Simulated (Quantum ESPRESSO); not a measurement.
# Band extrema and thermoelectric coefficients of BaTiO3, part 3 of 5

How do electrons and holes move in BaTiO3? Find the band edges, their curvature and the transport coefficients against doping.

Quantum ESPRESSO 7.5; DFT PBEsol, scalar-relativistic, plane waves, GBRV ultrasoft pseudopotentials.

So far, gap on the ground-state mesh (eV): step 2 (a first look on a coarse mesh) 1.73; step 3 (relaxing the structure) 1.79. The relaxed cell has a = 3.978 Å (conventional setting).

## Step 4: Ground state

The self-consistent density of the unstrained cell, on which its band runs build.

scf.in reads:

```
 &control
    calculation='scf',
    prefix='x',
    outdir='./tmp',
    pseudo_dir='./pseudo',
    tprnfor=.true.,
    tstress=.true.,
 /
 &system
    ibrav=0,
    nat=5,
    ntyp=3,
    ecutwfc=45.0,
    ecutrho=270.0,
    occupations='fixed',
    nbnd=22,
 /
 &electrons
    conv_thr=1.0d-12,
    mixing_beta=0.7,
    electron_maxstep=100,
 /
ATOMIC_SPECIES
 Ba    137.3270  Ba.upf
 Ti     47.8670  Ti.upf
 O      15.9990  O.upf
CELL_PARAMETERS angstrom
     3.978046976    0.000000000    0.000000000
     0.000000000    3.978046976    0.000000000
     0.000000000    0.000000000    3.978046976
ATOMIC_POSITIONS crystal
 Ba     0.500000000   0.500000000   0.500000000
 Ti     0.000000000   0.000000000   0.000000000
 O      0.500000000   0.000000000   0.000000000
 O      0.000000000   0.500000000   0.000000000
 O      0.000000000   0.000000000   0.500000000
K_POINTS automatic
 6 6 6 0 0 0
```

Run with:

```
OMP_NUM_THREADS=1 mpirun -n 8 pw.x -nk 8 -in scf.in > scf.out
```

The log of the run:

```text
[banner, memory and clock lines left out]
Program PWSCF v.7.5

     Message from routine setup:
     using ibrav=0 with symmetry is DISCOURAGED, use correct ibrav instead

     G-vector sticks info

     bravais-lattice index     =            0
     lattice parameter (alat)  =       7.5174  a.u.
     unit-cell volume          =     424.8213 (a.u.)^3
     number of atoms/cell      =            5
     number of atomic types    =            3
     number of electrons       =        40.00
     number of Kohn-Sham states=           22
     kinetic-energy cutoff     =      45.0000  Ry
     charge density cutoff     =     270.0000  Ry
     scf convergence threshold =      1.0E-12
     mixing beta               =       0.7000
     number of iterations used =            8  plain     mixing
     Exchange-correlation= SLA  PW   PSX  PSC
                           (   1   4  10   8   0   0   0)

     celldm(1)=   7.517419  celldm(2)=   0.000000  celldm(3)=   0.000000
     celldm(4)=   0.000000  celldm(5)=   0.000000  celldm(6)=   0.000000

     crystal axes: (cart. coord. in units of alat)
               a(1) = (   1.000000   0.000000   0.000000 )
               a(2) = (   0.000000   1.000000   0.000000 )
               a(3) = (   0.000000   0.000000   1.000000 )

     reciprocal axes: (cart. coord. in units 2 pi/alat)
               b(1) = (  1.000000  0.000000  0.000000 )
               b(2) = (  0.000000  1.000000  0.000000 )
               b(3) = (  0.000000  0.000000  1.000000 )

     PseudoPot. # 1 for Ba read from file:
     ./pseudo/Ba.upf
     Pseudo is Ultrasoft + core correction, Zval = 10.0
     Using radial grid of  907 points,  7 beta functions with:
                l(1) =   0
                l(2) =   0
                l(3) =   1
                l(4) =   1
                l(5) =   2
                l(6) =   2
                l(7) =   3
     Q(r) pseudized with  6 coefficients,  rinner =    1.700   1.700   1.700
                                                       1.700   1.700   1.700
                                                       1.700

     PseudoPot. # 2 for Ti read from file:
     ./pseudo/Ti.upf
     Pseudo is Ultrasoft + core correction, Zval = 12.0
     Using radial grid of  851 points,  6 beta functions with:
                l(1) =   0
                l(2) =   0
                l(3) =   1
                l(4) =   1
                l(5) =   2
                l(6) =   2
     Q(r) pseudized with  6 coefficients,  rinner =    1.000   1.000   1.000
                                                       1.000   1.000

     PseudoPot. # 3 for O  read from file:
     ./pseudo/O.upf
     Pseudo is Ultrasoft + core correction, Zval =  6.0
     Using radial grid of  737 points,  5 beta functions with:
                l(1) =   0
                l(2) =   0
                l(3) =   1
                l(4) =   1
                l(5) =   2
     Q(r) pseudized with  8 coefficients,  rinner =    0.900   0.900   0.900
                                                       0.900   0.900

     atomic species   valence    mass     pseudopotential
     Ba               10.00   137.32700     Ba( 1.00)
     Ti               12.00    47.86700     Ti( 1.00)
     O                 6.00    15.99900     O ( 1.00)

     48 Sym. Ops., with inversion, found

   Cartesian axes

     site n.     atom                  positions (alat units)
         1        Ba     tau(   1) = (   0.5000000   0.5000000   0.5000000  )
         2        Ti     tau(   2) = (   0.0000000   0.0000000   0.0000000  )
         3        O      tau(   3) = (   0.5000000   0.0000000   0.0000000  )
         4        O      tau(   4) = (   0.0000000   0.5000000   0.0000000  )
         5        O      tau(   5) = (   0.0000000   0.0000000   0.5000000  )

     number of k points=    20
                       cart. coord. in units 2pi/alat
        k(    1) = (   0.0000000   0.0000000   0.0000000), wk =   0.0092593
        k(    2) = (   0.0000000   0.0000000   0.1666667), wk =   0.0555556
        k(    3) = (   0.0000000   0.0000000   0.3333333), wk =   0.0555556
        k(    4) = (   0.0000000   0.0000000  -0.5000000), wk =   0.0277778
        k(    5) = (   0.0000000   0.1666667   0.1666667), wk =   0.1111111
        k(    6) = (   0.0000000   0.1666667   0.3333333), wk =   0.2222222
        k(    7) = (   0.0000000   0.1666667  -0.5000000), wk =   0.1111111
        k(    8) = (   0.0000000   0.3333333   0.3333333), wk =   0.1111111
        k(    9) = (   0.0000000   0.3333333  -0.5000000), wk =   0.1111111
        k(   10) = (   0.0000000  -0.5000000  -0.5000000), wk =   0.0277778
        k(   11) = (   0.1666667   0.1666667   0.1666667), wk =   0.0740741
        k(   12) = (   0.1666667   0.1666667   0.3333333), wk =   0.2222222
        k(   13) = (   0.1666667   0.1666667  -0.5000000), wk =   0.1111111
        k(   14) = (   0.1666667   0.3333333   0.3333333), wk =   0.2222222
        k(   15) = (   0.1666667   0.3333333  -0.5000000), wk =   0.2222222
        k(   16) = (   0.1666667  -0.5000000  -0.5000000), wk =   0.0555556
        k(   17) = (   0.3333333   0.3333333   0.3333333), wk =   0.0740741
        k(   18) = (   0.3333333   0.3333333  -0.5000000), wk =   0.1111111
        k(   19) = (   0.3333333  -0.5000000  -0.5000000), wk =   0.0555556
        k(   20) = (  -0.5000000  -0.5000000  -0.5000000), wk =   0.0092593

     Dense  grid:    31799 G-vectors     FFT dimensions: (  40,  40,  40)

     Smooth grid:    17269 G-vectors     FFT dimensions: (  36,  36,  36)

     Check: negative core charge=   -0.000004

     Initial potential from superposition of free atoms

     starting charge      38.9861, renormalised to      40.0000

     negative rho (up, down):  9.928E-02 0.000E+00
     Starting wfcs are   35 randomized atomic wfcs

     per-process dynamical memory:    43.6 Mb

     Self-consistent Calculation

     iteration #  1     ecut=    45.00 Ry     beta= 0.70
     Davidson diagonalization with overlap
     ethr =  1.00E-02,  avg # of iterations =  2.0

     negative rho (up, down):  9.125E-02 0.000E+00

     total energy              =    -286.32108882 Ry
     estimated scf accuracy    <       0.73047018 Ry

     iteration #  2     ecut=    45.00 Ry     beta= 0.70
     Davidson diagonalization with overlap
     ethr =  1.83E-03,  avg # of iterations =  6.0

     negative rho (up, down):  9.022E-02 0.000E+00

     total energy              =    -284.96166932 Ry
     estimated scf accuracy    <      12.72396338 Ry

     iteration #  3     ecut=    45.00 Ry     beta= 0.70
     Davidson diagonalization with overlap
     ethr =  1.83E-03,  avg # of iterations =  5.5

[...]
iteration # 12     ecut=    45.00 Ry     beta= 0.70
     Davidson diagonalization with overlap
     ethr =  1.75E-10,  avg # of iterations =  4.2

     negative rho (up, down):  8.826E-02 0.000E+00

     total energy              =    -286.73724472 Ry
     estimated scf accuracy    <       0.00000003 Ry

     iteration # 13     ecut=    45.00 Ry     beta= 0.70
     Davidson diagonalization with overlap
     ethr =  8.41E-11,  avg # of iterations =  3.1

     negative rho (up, down):  8.826E-02 0.000E+00

     total energy              =    -286.73724473 Ry
     estimated scf accuracy    <          9.0E-10 Ry

     iteration # 14     ecut=    45.00 Ry     beta= 0.70
     Davidson diagonalization with overlap
     ethr =  2.24E-12,  avg # of iterations =  4.0

     negative rho (up, down):  8.826E-02 0.000E+00

     total energy              =    -286.73724473 Ry
     estimated scf accuracy    <          2.8E-10 Ry

     iteration # 15     ecut=    45.00 Ry     beta= 0.70
     Davidson diagonalization with overlap
     ethr =  7.05E-13,  avg # of iterations =  1.4

     negative rho (up, down):  8.826E-02 0.000E+00

     total energy              =    -286.73724473 Ry
     estimated scf accuracy    <          9.5E-11 Ry

     iteration # 16     ecut=    45.00 Ry     beta= 0.70
     Davidson diagonalization with overlap
     ethr =  2.38E-13,  avg # of iterations =  3.0

     negative rho (up, down):  8.826E-02 0.000E+00

     total energy              =    -286.73724473 Ry
     estimated scf accuracy    <          2.1E-11 Ry

     iteration # 17     ecut=    45.00 Ry     beta= 0.70
     Davidson diagonalization with overlap
     ethr =  1.00E-13,  avg # of iterations =  1.9

     negative rho (up, down):  8.826E-02 0.000E+00

     total energy              =    -286.73724473 Ry
     estimated scf accuracy    <          6.5E-12 Ry

     iteration # 18     ecut=    45.00 Ry     beta= 0.70
     Davidson diagonalization with overlap
     ethr =  1.00E-13,  avg # of iterations =  1.9

     negative rho (up, down):  8.826E-02 0.000E+00

     End of self-consistent calculation

          k = 0.0000 0.0000 0.0000 (  2109 PWs)   bands (ev):

   -45.7154 -22.0650 -22.0650 -22.0650 -14.0575  -6.2822  -5.5962  -5.5962
     0.7397   0.7397   0.7397   8.2270   8.2270   8.2270   9.3609   9.3609
     9.3609  10.4087  10.4087  10.4087  12.2967  12.2967

          k = 0.0000 0.0000 0.1667 (  2164 PWs)   bands (ev):

   -45.7152 -22.0794 -22.0644 -22.0644 -14.0238  -6.3112  -5.5858  -5.5627
     0.7852   0.7852   0.8602   7.7685   8.1373   8.1373   9.0725   9.0725
     9.1218   9.7624  10.2161  10.2161  12.3328  12.8427

          k = 0.0000 0.0000 0.3333 (  2156 PWs)   bands (ev):

   -45.7148 -22.1079 -22.0632 -22.0632 -13.9548  -6.4613  -5.5649  -5.3801
     0.8805   0.8805   1.0977   6.8810   7.8599   7.8599   8.7094   8.7410
     8.7410   8.8784   9.9327   9.9327  12.4074  13.7269

          k = 0.0000 0.0000-0.5000 (  2168 PWs)   bands (ev):

   -45.7146 -22.1221 -22.0626 -22.0626 -13.9194  -6.5582  -5.5544  -5.2546
     0.9303   0.9303   1.2153   6.4535   7.6859   7.6859   8.5270   8.5314
     8.6516   8.6516   9.8134   9.8134  12.4459  14.1265

          k = 0.0000 0.1667 0.1667 (  2167 PWs)   bands (ev):

   -45.7150 -22.0791 -22.0783 -22.0638 -13.9931  -6.2913  -5.5790  -5.5528
     0.7361   0.8334   0.9891   7.5068   7.8895   8.0882   8.4908   8.8013
     9.3877   9.3972   9.9747  10.0753  12.8018  12.9266

          k = 0.0000 0.1667 0.3333 (  2157 PWs)   bands (ev):

   -45.7146 -22.1070 -22.0772 -22.0626 -13.9304  -6.3560  -5.5472  -5.4274
     0.7924   0.9342   1.0812   6.7933   7.5881   7.8488   7.8671   8.4804
     8.9396   9.3906   9.6266   9.8644  12.9077  13.7386

          k = 0.0000 0.1667-0.5000 (  2156 PWs)   bands (ev):

   -45.7144 -22.1210 -22.0765 -22.0620 -13.8983  -6.4236  -5.5303  -5.3198
     0.8641   0.9871   1.0782   6.4022   7.4815   7.5682   7.6967   8.4120
     8.8263   9.4550   9.4811   9.6356  12.9366  14.1308

          k = 0.0000 0.3333 0.3333 (  2152 PWs)   bands (ev):

   -45.7142 -22.1055 -22.1048 -22.0614 -13.8806  -6.1754  -5.5406  -5.4506
     0.7229   0.9538   1.0474   6.5518   7.0257   7.0264   7.8513   8.0382
     9.1014   9.1797   9.5653  10.1953  13.7032  13.8036

          k = 0.0000 0.3333-0.5000 (  2160 PWs)   bands (ev):

[...]
8.9939   9.3973   9.4991  10.2673  13.7635  14.1408

          k = 0.0000-0.5000-0.5000 (  2160 PWs)   bands (ev):

[...]
8.7941   9.6713   9.6713  10.4432  14.1463  14.1463

          k = 0.1667 0.1667 0.1667 (  2148 PWs)   bands (ev):

[...]
8.9007   9.6238   9.9198   9.9198  13.1242  13.1854

          k = 0.1667 0.1667 0.3333 (  2166 PWs)   bands (ev):

[...]
8.7212   9.5899   9.6513   9.7856  13.2470  13.8255

          k = 0.1667 0.1667-0.5000 (  2178 PWs)   bands (ev):

[...]
8.8625   9.4679   9.5516   9.6162  13.2858  14.2074

          k = 0.1667 0.3333 0.3333 (  2170 PWs)   bands (ev):

[...]
8.3993   9.4986   9.7682  10.1443  13.8897  13.9535

          k = 0.1667 0.3333-0.5000 (  2172 PWs)   bands (ev):

[...]
8.3803   9.6090   9.6790  10.2519  13.9603  14.2678

          k = 0.1667-0.5000-0.5000 (  2164 PWs)   bands (ev):

[...]
8.0830   9.8033   9.8033  10.4597  14.3004  14.3004

          k = 0.3333 0.3333 0.3333 (  2175 PWs)   bands (ev):

   -45.7136 -22.1033 -22.1026 -22.1026 -13.8183  -5.7907  -5.4280  -5.4280
     0.3008   0.3008   0.7891   6.5017   7.0107   7.0107   7.4947   8.0773
     8.0773   9.9689   9.9689  10.1959  14.3215  14.3215

          k = 0.3333 0.3333-0.5000 (  2178 PWs)   bands (ev):

   -45.7134 -22.1165 -22.1022 -22.1019 -13.7971  -5.6795  -5.3962  -5.3882
     0.1650   0.2924   0.5164   6.2458   6.8816   7.0107   7.4832   8.0960
     8.1408   9.9637  10.1594  10.3014  14.3920  14.5665

          k = 0.3333-0.5000-0.5000 (  2192 PWs)   bands (ev):

   -45.7132 -22.1157 -22.1157 -22.1014 -13.7773  -5.4896  -5.3787  -5.3787
     0.1288   0.1288   0.2029   6.0906   6.6069   6.9786   7.7510   8.1014
     8.1014  10.2224  10.2224  10.4930  14.6372  14.6372

          k =-0.5000-0.5000-0.5000 (  2176 PWs)   bands (ev):

   -45.7130 -22.1149 -22.1149 -22.1149 -13.7583  -5.3280  -5.3280  -5.3280
    -0.0534  -0.0534  -0.0534   5.9538   6.6113   6.6113   8.1495   8.1495
     8.1495  10.5099  10.5099  10.5099  14.8368  14.8368

     highest occupied, lowest unoccupied level (ev):    10.5099   12.2967

!    total energy              =    -286.73724473 Ry
     estimated scf accuracy    <          5.1E-15 Ry

     The total energy is the sum of the following terms:
     one-electron contribution =     -69.95333503 Ry
     hartree contribution      =      59.15281258 Ry
     xc contribution           =     -67.33208792 Ry
     ewald contribution        =    -208.60463436 Ry

     convergence has been achieved in  18 iterations

     negative rho (up, down):  8.826E-02 0.000E+00

     Forces acting on atoms (cartesian axes, Ry/au):

     atom    1 type  1   force =     0.00000000    0.00000000    0.00000000
     atom    2 type  2   force =     0.00000000    0.00000000    0.00000000
     atom    3 type  3   force =     0.00000000    0.00000000    0.00000000
     atom    4 type  3   force =     0.00000000    0.00000000    0.00000000
     atom    5 type  3   force =     0.00000000    0.00000000    0.00000000

     Total force =     0.000000     Total SCF correction =     0.000000

     Computing stress (Cartesian axis) and pressure

     negative rho (up, down):  8.826E-02 0.000E+00
          total   stress  (Ry/bohr**3)                   (kbar)     P=        0.20
   0.00000137   0.00000000   0.00000000            0.20        0.00        0.00
   0.00000000   0.00000137   0.00000000            0.00        0.20        0.00
   0.00000000   0.00000000   0.00000137            0.00        0.00        0.20

     XML data file, charge density, pseudopotentials, collected wavefunctions
```

Wall time 7.4 s (8 MPI ranks of Arm Neoverse V2, shared host); peak memory 0.09 GiB.

At this level the gap is 1.79 eV on the k-mesh of the self-consistent run, which can miss the band edges.

(Part 3 of 5 ends here.)

[Launcher and loader lines and one remark on files are left out of these logs.]

[Logs are printed without paths, hosts, clocks, repeated set-up lines and the standing remarks that a program may print on its own settings, such as how far it seeks lower states.]

[Hosts, paths, dates, database ids (printed as entryN), source tags and the programs' standing remarks are cut or masked in the printed files.]
